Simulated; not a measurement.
## Optical spectrum of Be2C, level by level

Aim: to see which settings the spectrum of Be2C depends on, and what each costs. The cell comes from an older database entry, whose edges can differ from later determinations, mostly by under a per cent.

Calculated with an electronic-structure code; DFT, PBE, plane-wave PAW, default files, scalar-relativistic, independent-particle optical response without local fields.

The database entry behind the starting cell differs from later determinations by our own check (0.1 to 0.3 % short, probably kX units), so it need not match the best structure at ambient conditions.

In doubt: masses and optical values from hybrid runs of this build are listed as unsure, which bears on optical spectra.

### 1. Starting point

The structure is cubic, space group Fm-3m (No. 225). The conventional cell has a = 4.330 Å, b = 4.330 Å, c = 4.330 Å, α = 90.00°, β = 90.00°, γ = 90.00°. Nearest to C lie 8 Be at 1.87 Å. Nearest to Be lie 4 C at 1.87 Å. Farther neighbours are not listed.

### 2. Spectrum

With the density converged, the vertical transitions are summed over the zone.

input.yaml reads:

```yaml
crystal:
  lattice:
    - [0.0, 2.165, 2.165]
    - [2.165, 0.0, 2.165]
    - [2.165, 2.165, 0.0]
  atoms:
    - { symbol: C, position: [0.0, 0.0, 0.0] }
    - { symbol: Be, position: [0.75, 0.75, 0.75] }
    - { symbol: Be, position: [0.25, 0.25, 0.25] }
kpoints:
  mp_grid: { grid: [9, 9, 9] }
scf:
  occupations: { method: fixed }
hamiltonian:
  xc: pbe
  pseudopotentials: { kind: paw }
output:
  optics:
    e_range: [0, 20]
    de: 0.05
    sigma: 0.15
    nscf_kmesh: { grid: [10, 10, 10] }
    bands: { spectra_wanted_up_to: 20 }
```

On the command line:

```sh
dft run input.yaml --threads 4 --pin off --max-ram 8192MiB --backend cpu --events-out ev --progress --plain --runs-dir out
```

Numbers of over 12 decimals in the logs are rounded to 6 here.

What it wrote:

```text
[...]
Crystal: 3 atoms, lattice volume = 20.296 Å³
Basis set: ecut = 420 eV, 411 PW (Γ)
Bands: 8, of which v1, the nominal top of the filled ones, is band 4 counted from 1 (3 counted from 0)
[...]
Space group: Fm-3m (ITA 225), of the structure as read, at distance tolerance 2.7e-5 Å
k-points: 35 of 729
[...]
preconditioner: auto → none  [insulator: Δε(μ)=1.312 eV  Ē_g=13.900 eV  n_scr=0 (ndim 8)  ℏωp=23.3 eV  f_vac=0.000  ε∞_Penn≈3.8]
[...]
SCF 1 converged in 7 iterations: F = -437.172134 eV  dr2 = 4.62e-12
[...]
SCF converged after 7 iterations
Free energy (F): -437.172134 eV
[...]
Fermi energy:    9.578859 eV
[...]
(head of the table of spectra)
# eps_inf(xx yy zz) = 7.246047 7.246047 7.246047
# eps_inf_bands = all
# eps_inf_summed_bands(xx yy zz) = 7.226512 7.226512 7.226512
# eps_inf_completed(xx yy zz) = 7.246047 7.246047 7.246047
# k_sum = mesh_cells
# eps2_relative_error = 0.0011
# eps_inf_relative_error = 0.0038
# f_sum_n_eff(xx yy zz) = 7.170015 7.170015 7.170015 of n_electrons = 8.000000
# f_sum_n_eff_momentum_only(xx yy zz) = 7.722929 7.722929 7.722929
# n_bands = 16
# n_bands_set_by = photon_energy
# valid_up_to_ev = 26.293452
# evaluated_top_ev = 47.500000
# all_electron_strengths = true
# band_completion = completed
# lanczos_steps = 7
# wanted_up_to_ev = 20.000000
# change_inside_cells = 0.0009 (estimated)
```

Elapsed: 2.5 s, on 4 threads of Arm Neoverse V2, shared host; peak memory 0.39 GiB.

Read-outs, printed or worked out from the files:

* electronic dielectric constant ε∞, mean over x, y and z (by symmetry where fewer were run): 7.246
* absorption onset, first axis (α over 10⁴ cm⁻¹, or the direct gap if that lies higher): 4.135 eV
* main peak of Im epsilon, first axis: 7.374 eV
* least direct gap on the mesh: 4.135 eV
* bands summed: 16
* spectra valid up to: 26.29 eV
* program's estimate of the k-sum error in Im epsilon: 0.11 %
* electrons in the f-sum: 7.170

The Im ε, any direction by photon energy; read off at these points:

photon energy (eV), Im ε, any direction and a bar:
```
     3.50        0.0 
     4.00        0.1 
     4.50        2.0 ##
     5.00        2.9 ###
     5.50        3.5 ###
     6.00        5.6 #####
     6.50       10.0 #########
     7.00       23.2 ####################
     7.35       34.2 ##############################
     7.50       30.4 ###########################
     8.00       14.9 #############
     8.50       10.7 #########
     9.00        8.8 ########
     9.50        6.9 ######
    10.00        5.7 #####
    10.50        5.3 #####
    11.00        4.3 ####
    11.50        3.5 ###
    12.00        2.8 ##
    12.50        2.4 ##
    13.00        2.0 ##
    13.50        1.7 #
    14.00        1.4 #
    14.50        1.2 #
    15.00        1.1 #
    15.50        1.0 #
    16.00        0.8 #
    16.50        0.7 #
    17.00        0.6 #
    17.50        0.6 
    18.00        0.5 
    18.50        0.5 
    19.00        0.4 
    19.50        0.3 
    20.00        0.3
```

The Im ε, any direction has its highest peak at 7.35 eV. 

### 3. Base functional on a coarse mesh, 9×9×9

To tell the functional's effect from that of the sum over k, the base functional is repeated as a sum at the points of a coarse mesh.

input.yaml, the sections that differ from step 2:

```yaml
kpoints:
  mp_grid: { grid: [7, 7, 7] }
scf:
  occupations: { method: fixed }
  n_extra_bands: 14
output:
  optics:
    e_range: [0, 12]
    de: 0.05
    sigma: 0.2
    nscf_kmesh: { grid: [9, 9, 9] }
    kdotp_interpolation: "off"
    bands: scf
# crystal, hamiltonian: as in step 2
```

What it wrote:

```text
[...]
Crystal: 3 atoms, lattice volume = 20.296 Å³
Basis set: ecut = 420 eV, 411 PW (Γ)
Bands: 18, of which v1, the nominal top of the filled ones, is band 4 counted from 1 (3 counted from 0)
[...]
k-points: 20 of 343
[...]
SCF 1 converged in 7 iterations: F = -437.170659 eV  dr2 = 1.33e-12
[...]
SCF converged after 7 iterations
Free energy (F): -437.170659 eV
[...]
Fermi energy:    9.579885 eV
[...]
(head of the table of spectra)
# eps_inf(xx yy zz) = 7.261638 7.261638 7.261638
# eps_inf_bands = summed_by_request
# eps_inf_summed_bands(xx yy zz) = 7.261638 7.261638 7.261638
# k_sum = mesh_points (output.optics.kdotp_interpolation: off)
# eps_inf_relative_error = 0.0144
# f_sum_n_eff(xx yy zz) = 7.286652 7.286652 7.286652 of n_electrons = 8.000000
# f_sum_n_eff_momentum_only(xx yy zz) = 7.802809 7.802809 7.802809
# n_bands = 18
# valid_up_to_ev = 28.615024
# evaluated_top_ev = 49.150000
# all_electron_strengths = true
```

It took 0.92 s on 4 threads; peak memory 0.24 GiB.

This step gave:

```
electronic dielectric constant ε∞, mean over x, y and z (by symmetry where fewer were run) : 7.262
least direct gap on the mesh                                                               : 4.134 eV
bands summed                                                                               : 18
spectra valid up to                                                                        : 28.62 eV
electrons in the f-sum                                                                     : 7.287
```

The sum runs over mesh points 0.28 Å⁻¹ apart with no interpolation, so peaks are partly noise of the mesh and static values carry its error.

The runs together. Table of Im ε by photon energy; read off at these points:

```tsv
photon energy (eV)	base run	base functional on a coarse mesh, 9×9×9
3.50	0	7.9e-5
4.00	0.0737	1.18
4.50	2.01	0.0696
5.00	2.85	5.24
5.50	3.51	3.56
6.00	5.58	5.69
6.50	9.97	13.7
7.00	23.2	24.1
7.30	33.1	38.9
7.35	34.2	37.0
7.50	30.4	23.1
8.00	14.9	9.03
8.50	10.7	14.6
8.85	9.35	17.3
9.00	8.76	15.9
9.50	6.87	6.59
10.00	5.74	3.58
10.50	5.27	6.13
11.00	4.31	1.26
11.50	3.50	3.47
12.00	2.85	2.73
12.50	2.38	-
13.00	2.04	-
13.50	1.65	-
14.00	1.41	-
14.50	1.24	-
15.00	1.09	-
15.50	0.952	-
16.00	0.784	-
16.50	0.697	-
17.00	0.633	-
17.50	0.553	-
18.00	0.482	-
18.50	0.455	-
19.00	0.360	-
19.50	0.329	-
20.00	0.304	-
```

ε∞ goes from 7.25 to 7.26 and the least direct gap hardly moves (4.135 to 4.134 eV), in 37 % of the base run's time. The lines are 0.2 eV wide here and 0.15 eV there, which moves peaks by itself. This run lacks the estimate for the higher bands; the summed bands alone gave 7.23 in the other.

### 4. Hybrid HSE06

A hybrid functional mixes in exact exchange, which opens the gap towards quasiparticle values at a higher cost.

This step: DFT, HSE06, plane-wave PAW, default files, scalar-relativistic, independent-particle optical response without local fields.

input.yaml: that of step 3 with these lines changed.

```diff
@@ -15,3 +15,3 @@
 hamiltonian:
-  xc: pbe
+  xc: hse06
   pseudopotentials: { kind: paw }
@@ -23,3 +23,2 @@
     nscf_kmesh: { grid: [9, 9, 9] }
-    kdotp_interpolation: "off"
     bands: scf
```

What it wrote:

```text
[...]
Crystal: 3 atoms, lattice volume = 20.296 Å³
Basis set: ecut = 420 eV, 411 PW (Γ)
Bands: 18, of which v1, the nominal top of the filled ones, is band 4 counted from 1 (3 counted from 0)
[...]
k-points: 20 of 343
[...]
SCF 3 converged in 6 iterations: F = -437.553059 eV  dr2 = 2.76e-12
[...]
Free energy (F): -437.553059 eV
[...]
Fermi energy:    9.111642 eV
[...]
(head of the table of spectra)
# eps_inf(xx yy zz) = 6.146167 6.146167 6.146167
# eps_inf_bands = summed_by_request
# eps_inf_summed_bands(xx yy zz) = 6.146167 6.146167 6.146167
# k_sum = mesh_points (a hybrid's exchange is known at the k-points alone)
# f_sum_n_eff(xx yy zz) = 8.207050 8.207050 8.207050 of n_electrons = 8.000000
# f_sum_n_eff_momentum_only(xx yy zz) = 6.919729 6.919729 6.919729
# n_bands = 18
# valid_up_to_ev = 27.456461
# evaluated_top_ev = 52.450000
# all_electron_strengths = true
```

Run time: 3.4 min. Hardware: 4 threads; peak memory 0.84 GiB; 13 min of CPU time.

This step gave:

* electronic dielectric constant ε∞, mean over x, y and z (by symmetry where fewer were run): 6.146
* least direct gap on the mesh: 5.130 eV
* spectra valid up to: 27.46 eV
* electrons in the f-sum: 8.207

The sum runs over mesh points 0.28 Å⁻¹ apart with no interpolation, so peaks are partly noise of the mesh and static values carry its error.

The runs together. Table of Im ε by photon energy; read off at these points:

```tsv
photon energy (eV)	yardstick	hybrid HSE06
3.500	7.9e-5	0
3.750	0.0461	0
4.000	1.18	0
4.250	1.32	0
4.500	0.0696	7.8e-5
4.750	0.671	0.0426
5.000	5.24	1.03
5.100	5.78	1.53
5.250	4.78	1.09
5.500	3.56	0.0519
5.750	3.46	0.284
6.000	5.69	3.83
6.250	4.60	4.37
6.500	13.7	3.92
6.750	18.7	1.26
7.000	24.1	4.89
7.250	38.6	3.49
7.300	38.9	3.01
7.500	23.1	5.90
7.750	6.79	13.5
8.000	9.03	17.7
8.250	11.0	21.8
8.500	14.6	34.6
8.550	15.6	34.7
8.750	17.1	20.4
8.850	17.3	12.2
9.000	15.9	6.02
9.250	8.02	7.59
9.500	6.59	9.37
9.750	5.25	11.6
10.000	3.58	15.3
10.250	7.12	16.0
10.300	7.48	15.8
10.500	6.13	11.0
10.750	3.01	6.71
11.000	1.26	5.51
11.250	2.26	4.64
11.500	3.47	3.49
11.750	3.64	7.14
12.000	2.73	5.76
```

Against “base functional on a coarse mesh, 9×9×9”: ε∞ goes from 7.26 to 6.15 and the least direct gap goes from 4.13 to 5.13 eV, at 221 times that run's time.

### 5. Functional LDA

The cell stays as it is, so only the potential changes with the functional.

This step: DFT, LDA, plane-wave PAW, default files, scalar-relativistic, independent-particle optical response without local fields.

input.yaml reads:

```yaml
crystal:
  lattice:
    - [0.0, 2.165, 2.165]
    - [2.165, 0.0, 2.165]
    - [2.165, 2.165, 0.0]
  atoms:
    - { symbol: C, position: [0.0, 0.0, 0.0] }
    - { symbol: Be, position: [0.75, 0.75, 0.75] }
    - { symbol: Be, position: [0.25, 0.25, 0.25] }
kpoints:
  mp_grid: { grid: [9, 9, 9] }
scf:
  occupations: { method: fixed }
hamiltonian:
  xc: lda
  pseudopotentials: { kind: paw }
output:
  optics:
    e_range: [0, 20]
    de: 0.05
    sigma: 0.15
    nscf_kmesh: { grid: [10, 10, 10] }
    bands: { spectra_wanted_up_to: 20 }
```

What it wrote:

```text
[...]
Crystal: 3 atoms, lattice volume = 20.296 Å³
Basis set: ecut = 420 eV, 411 PW (Γ)
Bands: 8, of which v1, the nominal top of the filled ones, is band 4 counted from 1 (3 counted from 0)
[...]
k-points: 35 of 729
[...]
SCF 1 converged in 7 iterations: F = -420.332829 eV  dr2 = 1.63e-13
[...]
SCF converged after 7 iterations
Free energy (F): -420.332829 eV
[...]
Fermi energy:    9.355133 eV
[...]
(head of the table of spectra)
# eps_inf(xx yy zz) = 7.273421 7.273421 7.273421
# eps_inf_bands = all
# eps_inf_summed_bands(xx yy zz) = 7.253493 7.253493 7.253493
# eps_inf_completed(xx yy zz) = 7.273421 7.273421 7.273421
# k_sum = mesh_cells
# eps2_relative_error = 0.0011
# eps_inf_relative_error = 0.0038
# f_sum_n_eff(xx yy zz) = 7.157164 7.157164 7.157164 of n_electrons = 8.000000
# f_sum_n_eff_momentum_only(xx yy zz) = 7.718016 7.718016 7.718016
# n_bands = 16
# n_bands_set_by = photon_energy
# valid_up_to_ev = 26.225949
# evaluated_top_ev = 47.250000
# all_electron_strengths = true
# band_completion = completed
# lanczos_steps = 7
# wanted_up_to_ev = 20.000000
# change_inside_cells = 0.0009 (estimated)
```

Wall time 2.6 s (4 threads); peak memory 0.39 GiB.

Read-outs, printed or worked out from the files:

| Quantity | Value |
| --- | --- |
| electronic dielectric constant ε∞, mean over x, y and z (by symmetry where fewer were run) | 7.273 |
| absorption onset, first axis (α over 10⁴ cm⁻¹, or the direct gap if that lies higher) | 4.029 eV |
| main peak of Im epsilon, first axis | 7.383 eV |
| least direct gap on the mesh | 4.029 eV |
| bands summed | 16 |
| spectra valid up to | 26.23 eV |
| electrons in the f-sum | 7.157 |

The runs together. Table of Im ε by photon energy; read off at these points:

```tsv
photon energy (eV)	base run	functional LDA
3.50	0	0
4.00	0.0737	0.361
4.50	2.01	2.27
5.00	2.85	3.00
5.50	3.51	3.61
6.00	5.58	5.54
6.50	9.97	10.6
7.00	23.2	23.2
7.35	34.2	32.5
7.40	34.2	32.7
7.50	30.4	29.6
8.00	14.9	14.5
8.50	10.7	10.5
9.00	8.76	8.63
9.50	6.87	6.84
10.00	5.74	5.67
10.50	5.27	5.13
11.00	4.31	4.36
11.50	3.50	3.48
12.00	2.85	2.85
12.50	2.38	2.40
13.00	2.04	2.04
13.50	1.65	1.65
14.00	1.41	1.40
14.50	1.24	1.24
15.00	1.09	1.10
15.50	0.952	0.940
16.00	0.784	0.786
16.50	0.697	0.708
17.00	0.633	0.623
17.50	0.553	0.547
18.00	0.482	0.484
18.50	0.455	0.454
19.00	0.360	0.344
19.50	0.329	0.333
20.00	0.304	0.306
```

ε∞ goes from 7.25 to 7.27, the least direct gap goes from 4.14 to 4.03 eV, the onset goes from 4.14 to 4.03 eV and the main peak hardly moves (7.374 to 7.383 eV), at about the same cost.

### 6. Cost and result

Times are for 4 threads of Arm Neoverse V2, shared host. The runs compared:

```tsv
no.	run	electronic dielectric constant ε∞, mean over x, y and z (by symmetry where fewer were run)	least direct gap on the mesh (eV)	time	memory (GiB)
1	spectrum	7.246	4.135	2.5 s	0.39
2	base functional on a coarse mesh, 9×9×9 (k not converged)	7.262	4.134	0.92 s	0.24
3	hybrid HSE06 (k not converged)	6.146	5.130	3.4 min	0.84
4	functional LDA	7.273	4.029	2.6 s	0.39
```

### 7. Results

```yaml
electronic_dielectric_constant_eps_infinity_mean_over_x_y_and_z_by_symmetry_where_fewer_were_run_independent_particles: 7.25
absorption_onset_first_axis_alpha_over_1e4_cm_minus1_or_the_direct_gap_if_that_lies_higher: 4.14 eV
main_peak_of_im_epsilon_first_axis: 7.37 eV
```

ε∞ moves most in “hybrid HSE06, against base functional on a coarse mesh, 9×9×9” (-15 %). It changes by under 1 % in “functional LDA”. Lines 0.15 eV wide carry a tail of absorption under the direct gap, past the threshold already at 4.05 eV. Across the runs of step 6 the electronic dielectric constant ε∞, mean over x, y and z (by symmetry where fewer were run) runs from 6.15 (hybrid HSE06 (k not converged)) to 7.27 (functional LDA), while the wall time spans a factor of 221. Excitons and phonon-assisted transitions are missing, and so are local fields; PBE gaps are as a rule too small, which pulls the onset down and ε∞ up. In the base run ε includes the program's bounded estimate of what the bands above those summed add.

[Logs are printed without paths, hosts, clocks, repeated set-up lines and the standing remarks that a program may print on its own settings, such as how far it seeks lower states.]

[Hosts, paths, dates, database ids (printed as entryN), source tags and the programs' standing remarks are cut or masked in the printed files.]
